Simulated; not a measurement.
# V_F in BaLiF3 (Pm-3m), charge 0

Wanted: the geometry of V_F at charge 0 in BaLiF3 (Pm-3m), and the states that it brings. We take a cell of 80 host atoms with 1 F taken out.

Calculated with an electronic-structure code; plane-wave PAW DFT, PBEsol; relaxation and single points of a defect supercell.

**1. The structure**

The cell holds 79 atoms: 16 Ba, 16 Li and 47 F. Cell: a = 11.197 Å, b = 11.197 Å, c = 11.197 Å, α = 60.0°, β = 60.0°, γ = 60.0°. It derives from BaLiF3 (space group Pm-3m). Nearest the centre at fractional (0.500, 0.250, 0.750): Li53 at 1.98 Å, Li14 at 1.98 Å, F49 at 2.80 Å, F40 at 2.80 Å, Ba41 at 2.80 Å, F57 at 2.80 Å, F76 at 2.80 Å, Ba70 at 2.80 Å.

Coordinates:

```xyz
79
Lattice="0.0000 7.9172 7.9172 7.9172 0.0000 7.9172 7.9172 7.9172 0.0000" Properties=species:S:1:pos:R:3 pbc="T T T"
Ba    0.0000    0.0000    0.0000
Ba    3.9586    3.9586    3.9586
Li    1.9793    1.9793    1.9793
Li    5.9379    5.9379    5.9379
F     3.9586    1.9793    1.9793
F     0.0000    1.9793    1.9793
F     1.9793    1.9793    0.0000
F     1.9793    1.9793    3.9586
F     1.9793    0.0000    1.9793
F     1.9793    3.9586    1.9793
Ba    3.9586    3.9586    0.0000
Ba    7.9172    7.9172    3.9586
Li    5.9379    5.9379    1.9793
Li    9.8965    9.8965    5.9379
F     7.9172    5.9379    1.9793
F     3.9586    5.9379    1.9793
F     5.9379    5.9379    0.0000
F     5.9379    5.9379    3.9586
F     5.9379    3.9586    1.9793
F     5.9379    7.9172    1.9793
Ba    3.9586    0.0000    3.9586
Ba    7.9172    3.9586    7.9172
Li    5.9379    1.9793    5.9379
Li    9.8965    5.9379    9.8965
F     7.9172    1.9793    5.9379
F     3.9586    1.9793    5.9379
F     5.9379    1.9793    3.9586
F     5.9379    1.9793    7.9172
F     5.9379    0.0000    5.9379
F     5.9379    3.9586    5.9379
Ba    7.9172    3.9586    3.9586
Ba   11.8758    7.9172    7.9172
Li    9.8965    5.9379    5.9379
Li   13.8551    9.8965    9.8965
F    11.8758    5.9379    5.9379
F     7.9172    5.9379    5.9379
F     9.8965    5.9379    3.9586
F     9.8965    5.9379    7.9172
F     9.8965    3.9586    5.9379
F     9.8965    7.9172    5.9379
Ba    0.0000    3.9586    3.9586
Ba    3.9586    7.9172    7.9172
Li    1.9793    5.9379    5.9379
Li    5.9379    9.8965    9.8965
F     3.9586    5.9379    5.9379
F     0.0000    5.9379    5.9379
F     1.9793    5.9379    3.9586
F     1.9793    5.9379    7.9172
F     1.9793    3.9586    5.9379
F     1.9793    7.9172    5.9379
Ba    3.9586    7.9172    3.9586
Ba    7.9172   11.8758    7.9172
Li    5.9379    9.8965    5.9379
Li    9.8965   13.8551    9.8965
F     3.9586    9.8965    5.9379
F     5.9379    9.8965    3.9586
F     5.9379    9.8965    7.9172
F     5.9379    7.9172    5.9379
F     5.9379   11.8758    5.9379
Ba    3.9586    3.9586    7.9172
Ba    7.9172    7.9172   11.8758
Li    5.9379    5.9379    9.8965
Li    9.8965    9.8965   13.8551
F     7.9172    5.9379    9.8965
F     3.9586    5.9379    9.8965
F     5.9379    5.9379    7.9172
F     5.9379    5.9379   11.8758
F     5.9379    3.9586    9.8965
F     5.9379    7.9172    9.8965
Ba    7.9172    7.9172    7.9172
Ba   11.8758   11.8758   11.8758
Li    9.8965    9.8965    9.8965
Li   13.8551   13.8551   13.8551
F    11.8758    9.8965    9.8965
F     7.9172    9.8965    9.8965
F     9.8965    9.8965    7.9172
F     9.8965    9.8965   11.8758
F     9.8965    7.9172    9.8965
F     9.8965   11.8758    9.8965
```

Screening for the image-charge correction: ε∞ = 2.69, ε0 = 15.66, from a response run on this crystal (DFPT, PBEsol) at that run's own cell.

The cell's shortest repeat is 11.2 Å.

The total moment is held at 1 μB.

**2. Relaxation, PBEsol**

Random displacements of about 0.05 Å break the site symmetry at the start, so that the relaxation can reach a distorted minimum if there is one. Forces are taken at one point at (¼, ¼, ¼). The electron count is odd, so at least one spin is unpaired; this run locks the moment at 1 μB.

The input, q0_M1.relax/input.yaml:

```yaml
crystal:
  lattice:
    - [0.0, 3.95861044, 3.95861044]
    - [3.95861044, 0.0, 3.95861044]
    - [3.95861044, 3.95861044, 0.0]
  atoms:
    - { symbol: Ba, position: [0.0, 0.0, 0.0] }
    - { symbol: Ba, position: [0.5, 0.5, 0.5] }
    - { symbol: Li, position: [0.25, 0.25, 0.25] }
    - { symbol: Li, position: [0.75, 0.75, 0.75] }
    - { symbol: F, position: [0.0, 0.5, 0.5] }
    - { symbol: F, position: [0.5, 0.0, 0.0] }
    - { symbol: F, position: [0.0, 0.0, 0.5] }
    - { symbol: F, position: [0.5, 0.5, 0.0] }
    - { symbol: F, position: [0.0, 0.5, 0.0] }
    - { symbol: F, position: [0.5, 0.0, 0.5] }
  supercell: [2, 2, 2]
  defects: [{ vacancy: 54 }]
basis:
  ecutwfc: 420
  xc_grid: 2
hamiltonian:
  xc: pbesol
kpoints:
  mp_grid: { grid: [1, 1, 1], shift: [0.25, 0.25, 0.25] }
magnetization:
  spin_polarized: true
  initial_magnetization: 1
  spin_locking: { lock_magnetization: hard }
scf:
  occupations: { method: fixed }
  max_iter: 80
output:
  forces: true
  charged_corrections: { epsilon: 2.69, static_epsilon: 15.66 }
relax:
  f_tol: 0.02
  max_steps: 80
  random_displacement: { amplitude: 0.05, seed: 3327 }
checkpoint:
  write: "../q0_M1.relax.run"
  compress: false
  write_wavefunctions: true
  write_every: 100000
```

Started as:

```bash
dft run input.yaml --threads 4 --pin off --max-ram 7536MiB --backend cpu --events-out ev --progress --plain --runs-dir out
```

Numbers of over 12 decimals in the logs are rounded to 6 here.

The program printed:

```text
[... repeated set-up lines and file paths are left out, and long positions are rounded to six places ...]
Engine: dft, x86_64-unknown-linux-gnu
Pseudopotentials: kind: paw
Pseudopotential: Ba, paw, valence charge 10, recommended cutoff 420 eV (normal), Ba.paw
Pseudopotential: Li, paw, valence charge 3, recommended cutoff 420 eV (normal), Li.paw
Pseudopotential: F, paw, valence charge 7, recommended cutoff 420 eV (normal), F.paw
Functional definition: PBEsol
  exchange = pbesol_x
  correlation = pbesol_c
Crystal: 79 atoms, lattice volume = 992.541 Å³
Basis set: ecut = 420 eV, 19579 PW (Γ), exchange–correlation on 150×150×150 points (8 copies of the dense FFT grid, shifted against one another)
Bands: 348, of which v1, the nominal top of the filled ones, is band 269 counted from 1 (268 counted from 0)
Symmetry: 1 space group operations
k-points: 1
Non-local potential: Ba, projectors of the file, l = 0: 3, l = 1: 2, l = 2: 2, l = 3: 2
Non-local potential: Li, projectors of the file, l = 0: 3, l = 1: 2, l = 2: 1
Non-local potential: F, projectors of the file, l = 0: 2, l = 1: 2, l = 2: 1
PAW form: soft (Blöchl's): semilocal exchange-correlation on the pseudo side does not see the compensation charge
PAW frozen core: Ba, regenerated for the run's functional, and the local potential with it (the file was generated under x = pbe(κ = 0.804, μ = 0.219515), c = pbe(β = 0.066725))
PAW frozen core: F, regenerated for the run's functional, and the local potential with it (the file was generated under x = pbe(κ = 0.804, μ = 0.219515), c = pbe(β = 0.066725))
PAW one-centre angular grid: Ba, 194 points (default); XC on 64 Gauss nodes
PAW one-centre angular grid: Li, 110 points (default); XC on 64 Gauss nodes
PAW one-centre angular grid: F, 110 points (default); XC on 64 Gauss nodes
Initial density: superposition of atomic densities (chi_scale 0.1, normalization cell, long waves kept (reshape's long-wave potential 0.27 eV rms))
Starting moments: Σ|m| = 1 μB on 79 of 79 sites
Initial wavefunctions: pseudopotential atomic-orbital guess
Functional: x = pbesol(κ = 0.804, μ = 0.123457), c = pbesol(β = 0.046)
SCF iter   1: F=—  HF=-134863.872022 eV  |F-HF|=—  |Δ(HF+E_count)|=         —  Δρ=7.17e-2 (↑7.17e-2 ↓7.08e-2)  dr2=1.84e2  dr2_m=5.75e-2  M=1.000 μB ∫|m|=1.051 μB  β_m=0.30  ethr=3.10e-3  ⟨swp⟩=6.0  Hψ=2502  notcnv=0  defer=154
preconditioner: auto → Resta (q_TF=auto, 2.463 Å⁻¹)  ε∞=4.2  [insulator: Δε(μ)=1.539 eV  Ē_g=14.274 eV  n_scr=258 (ndim 8)  ℏωp=25.6 eV  f_vac=0.000  ε∞_Penn≈4.2]
spin=Collinear: Resta preconditioning applied to the charge; magnetization (m = ρ↑ − ρ↓) channel mixes plain (no charge-response kernel on spin).
SCF iter   2: F=—  HF=-134823.072744 eV  |F-HF|=—  |Δ(HF+E_count)|=    4.08e1  Δρ=2.19e-2 (↑2.19e-2 ↓2.14e-2)  dr2=2.94e1  dr2_m=3.67e-2  M=1.000 μB ∫|m|=1.043 μB  β_m=0.37  ethr=3.10e-3  ⟨swp⟩=3.0  Hψ=1209  notcnv=0  defer=154
SCF iter   3: F=—  HF=-134816.088640 eV  |F-HF|=—  |Δ(HF+E_count)|=    6.98e0  Δρ=1.05e-2 (↑1.03e-2 ↓1.05e-2)  dr2=7.14e0  dr2_m=1.26e-2  M=1.000 μB ∫|m|=1.044 μB  β_m=0.68  ethr=3.10e-3  ⟨swp⟩=3.5  Hψ=980  notcnv=0  defer=154
SCF iter   4: F=—  HF=-134813.731926 eV  |F-HF|=—  |Δ(HF+E_count)|=    2.36e0  Δρ=2.98e-3 (↑2.90e-3 ↓2.98e-3)  dr2=2.26e-1  dr2_m=2.51e-4  M=1.000 μB ∫|m|=1.032 μB  β_m=0.81  ethr=1.33e-3  ⟨swp⟩=5.0  Hψ=1247  notcnv=0  defer=155
SCF iter   5: F=—  HF=-134813.754412 eV  |F-HF|=—  |Δ(HF+E_count)|=   2.25e-2  Δρ=1.82e-3 (↑1.82e-3 ↓1.79e-3)  dr2=7.43e-2  dr2_m=2.44e-5  M=1.000 μB ∫|m|=1.022 μB  β_m=0.68  ethr=4.21e-5  ⟨swp⟩=4.0  Hψ=1062  notcnv=0  defer=155
SCF iter   6: F=—  HF=-134813.739585 eV  |F-HF|=—  |Δ(HF+E_count)|=   1.48e-2  Δρ=3.14e-4 (↑3.14e-4 ↓3.07e-4)  dr2=3.48e-3  dr2_m=5.56e-6  M=1.000 μB ∫|m|=1.020 μB  β_m=0.83  ethr=1.38e-5  ⟨swp⟩=3.0  Hψ=1027  notcnv=0  defer=155
SCF iter   7: F=—  HF=-134813.740267 eV  |F-HF|=—  |Δ(HF+E_count)|=   6.81e-4  Δρ=6.20e-5 (↑6.20e-5 ↓6.11e-5)  dr2=1.75e-4  dr2_m=5.17e-7  M=1.000 μB ∫|m|=1.021 μB  β_m=0.92  ethr=6.47e-7  ⟨swp⟩=3.5  Hψ=1151  notcnv=0  defer=155
SCF iter   8: F=—  HF=-134813.740266 eV  |F-HF|=—  |Δ(HF+E_count)|=   9.55e-7  Δρ=3.65e-5 (↑3.63e-5 ↓3.65e-5)  dr2=3.35e-5  dr2_m=9.52e-9  M=1.000 μB ∫|m|=1.021 μB  β_m=0.84  ethr=3.26e-8  ⟨swp⟩=2.5  Hψ=1017  notcnv=0  defer=155
SCF iter   9: F=-134813.740255 eV  HF=-134813.740260 eV  |F-HF|=5.01e-6  |Δ(HF+E_count)|=   6.24e-6  Δρ=1.70e-5 (↑1.70e-5 ↓1.70e-5)  dr2=7.64e-6  dr2_m=1.95e-9  M=1.000 μB ∫|m|=1.021 μB  ethr=1.86e-9  ⟨swp⟩=4.0  Hψ=1780  notcnv=0
SCF 1 converged in 9 iterations: F = -134813.740255 eV  dr2 = 7.64e-6
  greatest PAW one-centre occupation: 1.000 electrons in one spin orbital (limit 2), on the Li atom at site 22 (counted from 0), in its partial waves of l = 0
relax step   1: F+E_penalty+E_count = -134813.74025465 eV  Δ(F+E_penalty+E_count) = +0.000e0 eV  max|allowed force component| = 4.742e-1 eV/Å  Δτ_max = 0.0000 Å  (9 SCF iters, dr2 threshold 1.00e-5 eV, accepted)
[... the SCF cycles and remarks between the steps are left out from here to the last step ...]
relax step   2: F+E_penalty+E_count = -134813.23726018 eV  Δ(F+E_penalty+E_count) = +5.030e-1 eV  max|allowed force component| = 1.185e0 eV/Å  Δτ_max = 0.1949 Å  (8 SCF iters, dr2 threshold 1.41e-5 eV, rejected (line search))
relax step   3: F+E_penalty+E_count = -134814.17228940 eV  Δ(F+E_penalty+E_count) = -4.320e-1 eV  max|allowed force component| = 3.862e-2 eV/Å  Δτ_max = 0.0974 Å  (9 SCF iters, accepted)
SCF iter   1: F=—  HF=-134814.176671 eV  |F-HF|=—  |Δ(HF+E_count)|=         —  Δρ=5.61e-4 (↑5.61e-4 ↓5.48e-4)  dr2=5.26e-3  dr2_m=7.19e-6  M=1.000 μB ∫|m|=1.023 μB  β_m=0.30  ethr=5.27e-5  ⟨swp⟩=5.0  Hψ=1267  notcnv=0  defer=155
SCF iter   2: F=—  HF=-134814.176152 eV  |F-HF|=—  |Δ(HF+E_count)|=   5.19e-4  Δρ=3.92e-4 (↑3.92e-4 ↓3.84e-4)  dr2=2.57e-3  dr2_m=3.73e-6  M=1.000 μB ∫|m|=1.023 μB  β_m=0.64  ethr=9.79e-7  ⟨swp⟩=1.0  Hψ=718  notcnv=0  defer=155
SCF iter   3: F=—  HF=-134814.175742 eV  |F-HF|=—  |Δ(HF+E_count)|=   4.10e-4  Δρ=4.53e-5 (↑4.46e-5 ↓4.53e-5)  dr2=5.64e-5  dr2_m=4.43e-8  M=1.000 μB ∫|m|=1.023 μB  β_m=0.66  ethr=4.79e-7  ⟨swp⟩=2.0  Hψ=928  notcnv=0  defer=150
SCF iter   4: F=—  HF=-134814.176933 eV  |F-HF|=—  |Δ(HF+E_count)|=   1.19e-3  Δρ=2.03e-5 (↑2.01e-5 ↓2.03e-5)  dr2=1.20e-5  dr2_m=8.66e-9  M=1.000 μB ∫|m|=1.023 μB  β_m=0.70  ethr=1.05e-8  ⟨swp⟩=2.0  Hψ=1022  notcnv=0  defer=148
SCF iter   5: F=—  HF=-134814.176932 eV  |F-HF|=—  |Δ(HF+E_count)|=   3.90e-7  Δρ=3.68e-6 (↑3.66e-6 ↓3.68e-6)  dr2=6.13e-7  dr2_m=5.23e-10  M=1.000 μB ∫|m|=1.023 μB  β_m=0.82  ethr=2.23e-9  ⟨swp⟩=2.0  Hψ=832  notcnv=0  defer=148
SCF iter   6: F=-134814.176932 eV  HF=-134814.176932 eV  |F-HF|=1.12e-8  |Δ(HF+E_count)|=   1.91e-7  Δρ=1.53e-6 (↑1.51e-6 ↓1.53e-6)  dr2=5.27e-8  dr2_m=3.69e-11  M=1.000 μB ∫|m|=1.023 μB  ethr=1.86e-11  ⟨swp⟩=4.0  Hψ=2079  notcnv=0
SCF 4 converged in 6 iterations: F = -134814.176932 eV  dr2 = 5.27e-8
relax step   4: F+E_penalty+E_count = -134814.17693238 eV  Δ(F+E_penalty+E_count) = -4.643e-3 eV  max|allowed force component| = 8.304e-3 eV/Å  Δτ_max = 0.0162 Å  (6 SCF iters, accepted)
NSCF: frozen V_eff on 1 k-points
the band table was solved once a step of the walk had ended and its energy, with any forces and stress, was formed, with the checks that follow a solve (3163 applications of the Hamiltonian). They found nothing against the state; [...]
SCF converged after 6 iterations
Stability checked in part: among states of this total moment the steps that led to this state did not find it unstable. No probe was made; neither looks for a lower state of another moment (fixed_total_moment; see scf.lower_state_search)
Magnetization: 1.0000 μB (269.0000 up, 268.0000 down)
Absolute magnetization: 1.0263 μB (∫|ρ↑−ρ↓|, with the PAW one-centre terms)
Spin contamination: 0.0010 ħ² per cell (⟨S²⟩ above its minimum at these occupations)
Per-site moments (μB) at R_I (Å): [(0.000467509, 1.153461), (0.00059089, 1.151666), (0.000138331, 0.816197), [... 76 left out ...]
Free energy (F): -134814.176932 eV
Harris-Foulkes:  -134814.176932 eV  (|F-HF|=1.12e-8)
Internal energy: -134814.176932 eV  (E = F + TS)
E sigma→0 (E₀):  -134814.176932 eV
Fermi energy:    10.473103 (↑ 10.473103, ↓ 4.950814) eV
--- Per-component energies (eV) ---
  E_band       = -2292.523279
  E_kinetic    = 12808.719959
  E_local      = -30195.707782  (includes V_loc(G=0)·N_el)
  E_nonlocal   = 3870.600844
  E_hartree    = 11162.449865
  E_xc         = -6590.626202
  E_vxc        = -7229.524158  (∫ρ·V_xc dr)
  E_paw        = -91662.282099  (= ΣΔE_a)
  E_vpaw       = -3871.613415  (= ΣTr[D̂ρ^β])
  E_aug_tail   = 0.096605  (compensation charges beyond the density's cutoff)
  E_ewald      = -34211.845857
  E_core_change = 4.417734  (= ΣΔE_core)
  E_smearing   = -0.000000  (= −TS)
  E_closure    = 0.000000  (closes the sum)
  Σ components = -134814.176932   (vs F -134814.176932, Δ=0.00e0)
--- Forces (eV/Å), atoms counted from 1 ---
  atom   1  Ba     0.00035510     0.00271145    -0.00246849
  atom   2  Ba     0.00323350    -0.00048234     0.00019476
  [... 11 atoms left out ...]
  atom  14  Li     0.00219414     0.00025112     0.00153579
  [... 25 atoms left out ...]
  atom  40  F     -0.00287792     0.00014513    -0.00212466
  atom  41  Ba    -0.00148132     0.00280989     0.00015282
  [... 7 atoms left out ...]
  atom  49  F     -0.00830387     0.00155989     0.00151487
  [... 2 atoms left out ...]
  atom  52  Ba     0.00243613    -0.00291806     0.00042460
  atom  53  Li    -0.00061035     0.00054711    -0.00102813
  [... 3 atoms left out ...]
  atom  57  F      0.00357564    -0.00028580    -0.00101681
  [... 1 atom left out ...]
  atom  59  F      0.00149770     0.00030848    -0.00091272
  [... 10 atoms left out ...]
  atom  70  Ba    -0.00034333     0.00242817    -0.00245159
  [... 5 atoms left out ...]
  atom  76  F     -0.00449588    -0.00168614    -0.00091931
  [... 3 atoms left out ...]
  max |Σ_I F_I| component: 2.18e-5 eV/Å
--- Band table (eV) ---
  k-point 0 ↑: bands = ["-35.1532", "-35.1529", "-35.0693", "-35.0682", [... 340 left out ...] "16.0417", "16.2780", "16.3047", "16.3651"]
  k-point 0 ↓: bands = ["-35.1304", "-35.1301", "-35.0691", "-35.0681", [... 340 left out ...] "16.0606", "16.3347", "16.3630", "16.3783"]
--- Relaxed structure (4 steps of the walk, 3 accepted, 0 SCFs on fresh bases) ---
  F+E_penalty+E_count = -134814.17693238 eV   max|allowed force component| = 8.304e-3 eV/Å
  atoms:
    - { symbol: Ba, position: [0.000272, -0.000722, -7.957260624014346e-5] }
    - { symbol: Ba, position: [0.250224, 0.249044, 0.250310] }
    [... 11 atoms left out ...]
    - { symbol: Li, position: [0.371091, 0.378543, 0.879123] }
    [... 25 atoms left out ...]
    - { symbol: F, position: [0.251016, 0.498697, 0.750574] }
    - { symbol: Ba, position: [0.500230, -0.001788, 0.001055] }
    [... 7 atoms left out ...]
    - { symbol: F, position: [0.499394, 0.250157, -0.000673] }
    [... 2 atoms left out ...]
    - { symbol: Ba, position: [0.751525, 0.249274, 0.749864] }
    - { symbol: Li, position: [0.629543, 0.120111, 0.620589] }
    [... 3 atoms left out ...]
    - { symbol: F, position: [0.749651, 0.248556, 0.500502] }
    [... 1 atom left out ...]
    - { symbol: F, position: [0.749679, 0.000213, 0.749037] }
    [... 10 atoms left out ...]
    - { symbol: Ba, position: [0.500275, 0.500592, 0.498625] }
    [... 5 atoms left out ...]
    - { symbol: F, position: [0.499678, 0.498494, 0.750783] }
    [... 3 atoms left out ...]
```

It took 1.7 min on 4 threads of Intel Xeon Platinum 8124M at 3.00GHz (Skylake/Cascade Lake), shared host; peak memory 3.8 GiB.

Step by step:

```tsv
step	energy less that of the first step (eV)	largest force component (eV/Å)
1	0.0000	0.4742
2	0.5030	1.1851
3	-0.4320	0.0386
4	-0.4367	0.0083
```

Relaxation step 2 was tried and not accepted.

The atoms that moved most (Å, from the sites as typed, ahead of the random displacement, the mean shift of all atoms taken out):

```tsv
atom	dx	dy	dz	length
Li53	-0.067	0.000	0.000	0.067
Li14	0.067	0.001	0.000	0.067
Ba70	0.000	-0.010	0.010	0.014
Ba52	-0.001	0.010	0.009	0.014
Ba41	0.000	0.009	-0.009	0.013
Ba12	0.000	-0.009	-0.009	0.013
F56	0.000	0.001	0.012	0.012
F58	-0.001	0.012	-0.001	0.012
```

The largest force component ends at 0.0083 eV/Å, within the tolerance of 0.02 eV/Å. The energy fell by 0.44 eV, counted from the randomly displaced start.

The atoms nearest to the centre after the run:

```tsv
atom	distance (Å)
Li14	2.040
Li53	2.053
F76	2.785
F40	2.786
F49	2.789
F8	2.789
F57	2.794
F58	2.795
F59	2.796
F56	2.798
Ba70	2.810
Ba52	2.811
Ba12	2.813
Ba41	2.815
```

(Continued in part 2 of 2.)

[Logs are printed without paths, hosts, clocks, repeated set-up lines and the standing remarks that a program may print on its own settings, such as how far it seeks lower states.]

[Hosts, paths, dates, database ids (printed as entryN), source tags and the programs' standing remarks are cut or masked in the printed files.]

[A defect's name tells the site on which it was built; relaxed atoms can leave that site.]

[For some hosts the program warned that the k-mesh of the response run may be too coarse for force constants and the static dielectric constant; such warnings are not shown here.]
